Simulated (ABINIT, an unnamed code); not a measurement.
## How the form of the self-energy moves the gap of KIO3 (R3c)

Aim: compare treatments of exchange, screening and correlation for the gap of KIO3 (R3c).

Program: ABINIT 10.8.3. Level of theory: PBEsol and many-body steps on it, plane waves. Results are calculated unless marked as measured.

### 1. Set-up

Symmetry: R3c, No. 161, trigonal system. The conventional cell has a = 6.281 Å, b = 6.281 Å, c = 15.409 Å, α = 90.00°, β = 90.00°, γ = 120.00°. K has 12 O at 2.83 to 3.53 Å nearest. Nearest to I lie 3 O at 1.82 Å. Nearest to O lie 2 I at 1.82 to 2.71 Å and 4 K at 2.83 to 3.53 Å. Farther neighbours and most contacts between anions are not listed.

The cell and positions are those that the Materials Project relaxed with its own functionals (PBE, PBE+U or r2SCAN), kept fixed. Spin-orbit coupling is left out unless a step names it.

### 2. Empty states on the mesh, 2×2×2 mesh, 544 bands

This step: ABINIT 10.8.3; DFT, PBEsol, plane waves, norm-conserving pseudopotentials.

The sums over transitions need many empty states on a uniform mesh; this step solves for them.

Input file run.abi:

```
acell 3*1.0 Angstrom
rprim 
  3.140576631896 1.813212763813 5.136469555108
  -3.140576631896 1.813212763813 5.136469555108
  0.000000000000 -3.626425527694 5.136469555084
ntypat 3
znucl 19 53 8
natom 10
typat 1 1 2 2 3 3 3 3 3 3
xred 
  0.245790140000 0.245790140000 0.245790140000
  0.745790140000 0.745790140000 0.745790140000
  0.995903270000 0.995903270000 0.995903270000
  0.495903270000 0.495903270000 0.495903270000
  0.227187760000 0.740064830000 0.853433150000
  0.853433150000 0.227187760000 0.740064830000
  0.740064830000 0.853433150000 0.227187760000
  0.727187760000 0.353433150000 0.240064830000
  0.240064830000 0.727187760000 0.353433150000
  0.353433150000 0.240064830000 0.727187760000
pp_dirpath "pseudos"
pseudos "K.upf, I.upf, O.upf"
ecut 36
ngkpt 2 2 2
nshiftk 1
shiftk 0 0 0
kptopt 1
chksymbreak 0
iscf -2
irdden 1
istwfk *1
nband 544
nbdbuf 48
tolwfr 1e-09
nstep 60
prtvol 0
indata_prefix "in"
outdata_prefix "out"
tmpdata_prefix "tmp"
```

Started as:

```
$ OMP_NUM_THREADS=1 mpirun -n 4 abinit run.abi > log
```

Numbers of over 12 decimals in the logs are rounded to 6 here.

Output:

```text
.Version 10.8.3 of ABINIT. v10.8.2 released Aug 2026.

 Symmetries : space group R3 c (#161); Bravais hR (rhombohedral)
[... echo of the input left out ...]
== DATASET  1 ==================================================================
-   mpi_nproc: 4, omp_nthreads: 1 (-1 if OMP is not activated)

--- !DatasetInfo
iteration_state: {dtset: 1, }
dimensions: {natom: 10, nkpt: 4, mband: 544, nsppol: 1, nspinor: 1, nspden: 1, mpw: 12262, }
cutoff_energies: {ecut:  36.0, pawecutdg:  -1.0, }
[...]
4.01026    4.01661    4.02661    4.03223    4.03492    4.03493    4.06436    4.06445
   4.07043    4.07052    4.07592    4.09502    4.10185    4.10320    4.10903    4.13123
 prteigrs : prtvol=0 or 1, do not print more k-points.

== END DATASET(S) ==============================================================
================================================================================

 -outvars: echo values of variables after computation  --------
            nband         544
             nkpt           4
          spgroup         161
 [... the other variables as echoed above ...]

 Calculation completed.
```

It took 15 min on 4 MPI ranks of Intel Xeon Platinum 8559C (Emerald Rapids), shared host; peak memory 0.96 GiB; 62 min of CPU time.

This step gave:

```yaml
gap: 2.808 eV
k_of_the_valence_top: 0, 0, 0
k_of_the_conduction_bottom: 0, 0, 0
least_direct_gap: 2.808 eV
k_points_computed: 4
lowest_point_of_the_top_converged_band_above_the_valence_top: 103.4637 eV
```

On this mesh the gap is 2.808 eV.

The density comes from a self-consistent run that is not shown.

### 3. Screening, 2×2×2 mesh, 222 bands, screening to 141.5 eV

The RPA dielectric matrix is built and inverted for each q.

This step: RPA screening on PBEsol, plane waves, norm-conserving pseudopotentials.

Edit run.abi of step 2 so:

```diff
@@ -28,10 +28,11 @@
 chksymbreak 0
-iscf -2
-irdden 1
 istwfk *1
-nband 544
-nbdbuf 48
-tolwfr 1e-09
-nstep 60
-prtvol 0
+occopt 1
+irdwfk 1
+optdriver 3
+nband 222
+ecuteps 5.2
+inclvkb 2
+awtr 1
+symchi 1
 indata_prefix "in"
```

Output:

```text
.Version 10.8.3 of ABINIT. v10.8.2 released Aug 2026.

 Symmetries : space group R3 c (#161); Bravais hR (rhombohedral)
[... echo of the input left out ...]
== DATASET  1 ==================================================================
-   mpi_nproc: 4, omp_nthreads: 1 (-1 if OMP is not activated)

--- !DatasetInfo
iteration_state: {dtset: 1, }
dimensions: {natom: 10, nkpt: 4, mband: 222, nsppol: 1, nspinor: 1, nspden: 1, mpw: 12262, }
cutoff_energies: {ecut:  36.0, pawecutdg:  -1.0, }
electrons: {nelect:   6.80000000E+01, charge:   0.00000000E+00, occopt:   1.00000000E+00, tsmear:   1.00000000E-02, }

 SCREENING: Calculation of the susceptibility and dielectric matrices

 Based on a program developped by R.W. Godby, V. Olevano, G. Onida, and L. Reining.
 Incorporated in ABINIT by V. Olevano, G.-M. Rignanese, and M. Torrent.
.Using double precision arithmetic ; gwpc =  8

[... cell and pseudopotentials left out ...]
--------------------------------------------------------------------------------

 ==== K-mesh for the wavefunctions ====
 Number of points in the irreducible wedge :     4
[... list of points left out ...]
 Together with  6 symmetry operations and time-reversal symmetry
 yields     8 points in the full Brillouin Zone.

 ==== Q-mesh for the screening function ====
 Number of points in the irreducible wedge :     4
[... list of points left out ...]
 Together with  6 symmetry operations and time-reversal symmetry
 yields     8 points in the full Brillouin Zone.

 setmesh: FFT mesh size selected  =    48x   48x   48
          total number of points  =       110592

 vcoul_init : cutoff-mode = AUXILIARY_FUNCTION
 q-points for optical limit:   1
     1)      0.000010    0.000020    0.000030

- screening: taking advantage of time-reversal symmetry
- Maximum band index for partially occupied states nbvw = 34
- Remaining bands to be divided among processors   nbcw = 188
- Number of bands treated by each node ~47

 Number of electrons calculated from density =   68.0000; Expected =   68.0000
 average of density, n =  0.057417
 r_s =    1.6080
 omega_plasma =   23.1140 [eV]

 calculating chi0 at frequencies [eV] :
  1    0.000000E+00    0.000000E+00
  2    0.000000E+00    2.311398E+01

--------------------------------------------------------------------------------
  q-point number  1        q = ( 0.000000, 0.000000, 0.000000) [r.l.u.]
--------------------------------------------------------------------------------
[... chi0 elements left out ...]
 For q-point:  0.000010 0.000020 0.000030
  dielectric constant =   3.4415
  dielectric constant without local fields =   4.0901

  Average fulfillment of the sum rule on Im[epsilon] for q-point    1 :     62.40  [%]
[... wings left out ...]
  q-point number  2        q = ( 0.500000, 0.000000, 0.000000) [r.l.u.]
--------------------------------------------------------------------------------
[... chi0 elements left out ...]
  Average fulfillment of the sum rule on Im[epsilon] for q-point    2 :     67.25  [%]

 [... 2 further q-points ...]
```

It took 4 min on 4 MPI ranks; peak memory 3.3 GiB.

This step gave:

* ε∞ with local fields, on this mesh, along the program's q direction: 3.442
* the same without local fields: 4.090
* plasma frequency: 23.11 eV
* plane waves in the screening matrix: 645

Local fields lower ε∞ by 16 %. On a Γ-centred mesh this coarse the value itself is usually too large, while a short band sum pulls it down.

### 4. G0W0, Godby-Needs plasmon pole

The self-energy is evaluated for the states that the input lists, and the levels follow from it, in one-shot runs by the linearised quasiparticle equation.

This step: G0W0 on PBEsol, plane waves, norm-conserving pseudopotentials.

Edit run.abi of step 3 so:

```diff
@@ -31,8 +31,15 @@
 irdwfk 1
-optdriver 3
+optdriver 4
 nband 222
+gwcalctyp 0
+ecutsigx 36
+symsigma 1
+nkptgw 1
+kptgw 
+  0.0000000000 0.0000000000 0.0000000000
+bdgw 
+  33 36
 ecuteps 5.2
-inclvkb 2
-awtr 1
-symchi 1
+irdscr 1
+ppmodel 1
 indata_prefix "in"
```

Output:

```text
.Version 10.8.3 of ABINIT. v10.8.2 released Aug 2026.

 Symmetries : space group R3 c (#161); Bravais hR (rhombohedral)
[... echo of the input left out ...]
== DATASET  1 ==================================================================
-   mpi_nproc: 4, omp_nthreads: 1 (-1 if OMP is not activated)

--- !DatasetInfo
iteration_state: {dtset: 1, }
dimensions: {natom: 10, nkpt: 4, mband: 222, nsppol: 1, nspinor: 1, nspden: 1, mpw: 12262, }
cutoff_energies: {ecut:  36.0, pawecutdg:  -1.0, }
electrons: {nelect:   6.80000000E+01, charge:   0.00000000E+00, occopt:   1.00000000E+00, tsmear:   1.00000000E-02, }

 SIGMA: Calculation of the GW corrections

 Based on a program developped by R.W. Godby, V. Olevano, G. Onida, and L. Reining.
 Incorporated in ABINIT by V. Olevano, G.-M. Rignanese, and M. Torrent.
.Using double precision arithmetic ; gwpc =  8

[... cell and pseudopotentials left out ...]
--------------------------------------------------------------------------------

 ==== K-mesh for the wavefunctions ====
 Number of points in the irreducible wedge :     4
[... list of points left out ...]
 Together with  6 symmetry operations and time-reversal symmetry
 yields     8 points in the full Brillouin Zone.

 ==== Q-mesh for screening function ====
 Number of points in the irreducible wedge :     4
[... list of points left out ...]
 Together with  6 symmetry operations and time-reversal symmetry
 yields     8 points in the full Brillouin Zone.

 vcoul_init : cutoff-mode = AUXILIARY_FUNCTION
 q-points for optical limit:   1
     1)      0.000010    0.000020    0.000030
 setmesh: FFT mesh size selected  =    72x   72x   72
          total number of points  =       373248

 Number of electrons calculated from density =   68.0000; Expected =   68.0000
 average of density, n =  0.057417
 r_s =    1.6080
 omega_plasma =   23.1140 [eV]

 === KS Band Gaps ===
  >>>> For spin  1
   Minimum direct gap =   2.8085 [eV], located at k-point      :   0.0000  0.0000  0.0000
   Fundamental gap    =   2.8085 [eV], Top of valence bands at :   0.0000  0.0000  0.0000
                                       Bottom of conduction at :   0.0000  0.0000  0.0000
 SIGMA fundamental parameters:
 PLASMON POLE MODEL  1
 number of plane-waves for SigmaX                12087
 number of plane-waves for SigmaC and W            645
 number of plane-waves for wavefunctions         12087
 number of bands                                   222
 number of independent spin polarizations            1
 number of spinorial components                      1
 number of k-points in IBZ                           4
 number of q-points in IBZ                           4
 number of symmetry operations                       6
 number of k-points in BZ                            8
 number of q-points in BZ                            8
 number of frequencies for dSigma/dE                 9
 frequency step for dSigma/dE [eV]                0.25
 number of omega for Sigma on real axis              0
 max omega for Sigma on real axis  [eV]           0.00
 zcut for avoiding poles [eV]                     0.10

 EPSILON^-1 parameters (SCR file):
 dimension of the eps^-1 matrix on file            645
 dimension of the eps^-1 matrix used               645
 number of plane-waves for wavefunctions         12087
 number of bands                                   222
 number of q-points in IBZ                           4
 number of frequencies                               2
 number of real frequencies                          1
 number of imag frequencies                          1

 matrix elements of self-energy operator (all in [eV])

 Perturbative Calculation

--- !SelfEnergy_ee
iteration_state: {dtset: 1, }
kpoint     : [   0.000,    0.000,    0.000, ]
spin       : 1
KS_gap     :    2.808
QP_gap     :    4.470
Delta_QP_KS:    1.661
data: !SigmaeeData |
     Band     E0 <VxcDFT>   SigX SigC(E0)      Z dSigC/dE  Sig(E)    E-E0       E
       33   1.623 -19.327 -24.481   4.709   0.768  -0.303 -19.669  -0.341   1.282
       34   2.196 -17.146 -20.346   2.789   0.794  -0.260 -17.472  -0.327   1.869
       35   5.004 -13.758  -9.874  -2.255   0.820  -0.220 -12.423   1.335   6.339
       36   5.004 -13.758  -9.874  -2.255   0.820  -0.220 -12.423   1.335   6.339

== END DATASET(S) ==============================================================
================================================================================

 -outvars: echo values of variables after computation  --------
           etotal      0.0000000000E+00
            nband         222
             nkpt           4
          spgroup         161
 [... the other variables as echoed above ...]

 Calculation completed.
```

Wall time 29 s (4 MPI ranks); peak memory 2.5 GiB; 1.9 min of CPU time.

Numbers from this step:

```yaml
g0w0_gap_on_the_points_computed: 4.470 eV
starting_gap_on_the_mesh: 2.808 eV
k_of_the_valence_top: 0, 0, 0
k_of_the_conduction_bottom: 0, 0, 0
z_at_the_valence_top: 0.794
z_at_the_conduction_bottom: 0.82
least_direct_g0w0_gap_on_the_computed_points: 4.470 eV
```

The gap on the mesh goes from 2.81 eV to 4.47 eV, a correction of +1.66 eV.

### 5. G0W0, Hybertsen-Louie plasmon pole

Edit run.abi of step 4 so:

```diff
@@ -43,3 +43,3 @@
 irdscr 1
-ppmodel 1
+ppmodel 2
 indata_prefix "in"
```

Output:

```text
.Version 10.8.3 of ABINIT. v10.8.2 released Aug 2026.

 Symmetries : space group R3 c (#161); Bravais hR (rhombohedral)
[... echo of the input left out ...]
== DATASET  1 ==================================================================
-   mpi_nproc: 4, omp_nthreads: 1 (-1 if OMP is not activated)

--- !DatasetInfo
iteration_state: {dtset: 1, }
dimensions: {natom: 10, nkpt: 4, mband: 222, nsppol: 1, nspinor: 1, nspden: 1, mpw: 12262, }
cutoff_energies: {ecut:  36.0, pawecutdg:  -1.0, }
electrons: {nelect:   6.80000000E+01, charge:   0.00000000E+00, occopt:   1.00000000E+00, tsmear:   1.00000000E-02, }

 SIGMA: Calculation of the GW corrections

 Based on a program developped by R.W. Godby, V. Olevano, G. Onida, and L. Reining.
 Incorporated in ABINIT by V. Olevano, G.-M. Rignanese, and M. Torrent.
.Using double precision arithmetic ; gwpc =  8

[... cell and pseudopotentials left out ...]
--------------------------------------------------------------------------------

 ==== K-mesh for the wavefunctions ====
 Number of points in the irreducible wedge :     4
[... list of points left out ...]
 Together with  6 symmetry operations and time-reversal symmetry
 yields     8 points in the full Brillouin Zone.

 ==== Q-mesh for screening function ====
 Number of points in the irreducible wedge :     4
[... list of points left out ...]
 Together with  6 symmetry operations and time-reversal symmetry
 yields     8 points in the full Brillouin Zone.

 vcoul_init : cutoff-mode = AUXILIARY_FUNCTION
 q-points for optical limit:   1
     1)      0.000010    0.000020    0.000030
 setmesh: FFT mesh size selected  =    72x   72x   72
          total number of points  =       373248

 Number of electrons calculated from density =   68.0000; Expected =   68.0000
[...]
number of k-points in IBZ                           4
 number of q-points in IBZ                           4
 number of symmetry operations                       6
 number of k-points in BZ                            8
 number of q-points in BZ                            8
 number of frequencies for dSigma/dE                 9
 frequency step for dSigma/dE [eV]                0.25
 number of omega for Sigma on real axis              0
 max omega for Sigma on real axis  [eV]           0.00
 zcut for avoiding poles [eV]                     0.10

 EPSILON^-1 parameters (SCR file):
 dimension of the eps^-1 matrix on file            645
 dimension of the eps^-1 matrix used               645
 number of plane-waves for wavefunctions         12087
 number of bands                                   222
 number of q-points in IBZ                           4
 number of frequencies                               2
 number of real frequencies                          1
 number of imag frequencies                          1

 matrix elements of self-energy operator (all in [eV])

 Perturbative Calculation

--- !SelfEnergy_ee
iteration_state: {dtset: 1, }
kpoint     : [   0.000,    0.000,    0.000, ]
spin       : 1
KS_gap     :    2.808
QP_gap     :    4.592
Delta_QP_KS:    1.783
data: !SigmaeeData |
     Band     E0 <VxcDFT>   SigX SigC(E0)      Z dSigC/dE  Sig(E)    E-E0       E
       33   1.623 -19.327 -24.481   4.174   0.836  -0.196 -20.146  -0.819   0.805
       34   2.196 -17.146 -20.346   2.507   0.850  -0.177 -17.735  -0.590   1.606
       35   5.004 -13.758  -9.874  -2.504   0.865  -0.156 -12.564   1.193   6.197
       36   5.004 -13.758  -9.874  -2.504   0.865  -0.156 -12.564   1.193   6.197

== END DATASET(S) ==============================================================
================================================================================

 -outvars: echo values of variables after computation  --------
           etotal      0.0000000000E+00
            nband         222
             nkpt           4
          spgroup         161
 [... the other variables as echoed above ...]

 Calculation completed.
```

Wall time 29 s (4 MPI ranks); peak memory 2.5 GiB.

This step gave:

| Quantity | Value |
| --- | --- |
| G0W0 gap on the points computed | 4.591 eV |
| starting gap on the mesh | 2.808 eV |
| k of the valence top | 0, 0, 0 |
| k of the conduction bottom | 0, 0, 0 |
| Z at the valence top | 0.85 |
| Z at the conduction bottom | 0.865 |
| least direct G0W0 gap on the computed points | 4.591 eV |

Against G0W0 in ABINIT (2×2×2 mesh, 222 bands, screening to 141.5 eV, Godby-Needs plasmon pole), the gap moves by +0.121 eV.

### 6. G0W0, von der Linden-Horsch plasmon pole

Edit run.abi of step 5 so:

```diff
@@ -43,3 +43,3 @@
 irdscr 1
-ppmodel 2
+ppmodel 3
 indata_prefix "in"
```

Output:

```text
.Version 10.8.3 of ABINIT. v10.8.2 released Aug 2026.

 Symmetries : space group R3 c (#161); Bravais hR (rhombohedral)
[... echo of the input left out ...]
== DATASET  1 ==================================================================
-   mpi_nproc: 4, omp_nthreads: 1 (-1 if OMP is not activated)

--- !DatasetInfo
iteration_state: {dtset: 1, }
dimensions: {natom: 10, nkpt: 4, mband: 222, nsppol: 1, nspinor: 1, nspden: 1, mpw: 12262, }
cutoff_energies: {ecut:  36.0, pawecutdg:  -1.0, }
[...]
34   2.196 -17.146 -20.346   2.567   0.869  -0.151 -17.696  -0.551   1.645
       35   5.004 -13.758  -9.874  -2.500   0.887  -0.127 -12.530   1.228   6.232
       36   5.004 -13.758  -9.874  -2.500   0.887  -0.127 -12.530   1.228   6.232

== END DATASET(S) ==============================================================
================================================================================

 -outvars: echo values of variables after computation  --------
           etotal      0.0000000000E+00
            nband         222
             nkpt           4
          spgroup         161
 [... the other variables as echoed above ...]

 Calculation completed.
```

It took 25 s on 4 MPI ranks; peak memory 2.4 GiB.

Numbers from this step:

```yaml
g0w0_gap_on_the_points_computed: 4.587 eV
starting_gap_on_the_mesh: 2.808 eV
k_of_the_valence_top: 0, 0, 0
k_of_the_conduction_bottom: 0, 0, 0
least_direct_g0w0_gap_on_the_computed_points: 4.587 eV
```

Against G0W0 in ABINIT (2×2×2 mesh, 222 bands, screening to 141.5 eV, Godby-Needs plasmon pole), the gap moves by +0.117 eV.

(Continued in part 2 of 2.)

[Paths, hosts, dates, memory and timing lines, banners, echoed tables and standing remarks are left out of the program output.]

[Logs are printed without paths, hosts, clocks, repeated set-up lines and the standing remarks that a program may print on its own settings, such as how far it seeks lower states.]

[Runs of the session that timed out or met a known fault of the program may be left out.]

[Hosts, paths, dates, database ids (printed as entryN), source tags and the programs' standing remarks are cut or masked in the printed files.]

[G0W0 gaps are taken among the corrected bands and points alone; a level outside them can change the order at an edge.]

[Where the unnamed code stands beside ABINIT at settings called matched, ABINIT's density can come from a denser mesh and the files from another edition; pairs whose starting gaps differed by over 0.03 eV were left out, so agreement reads better than it is.]
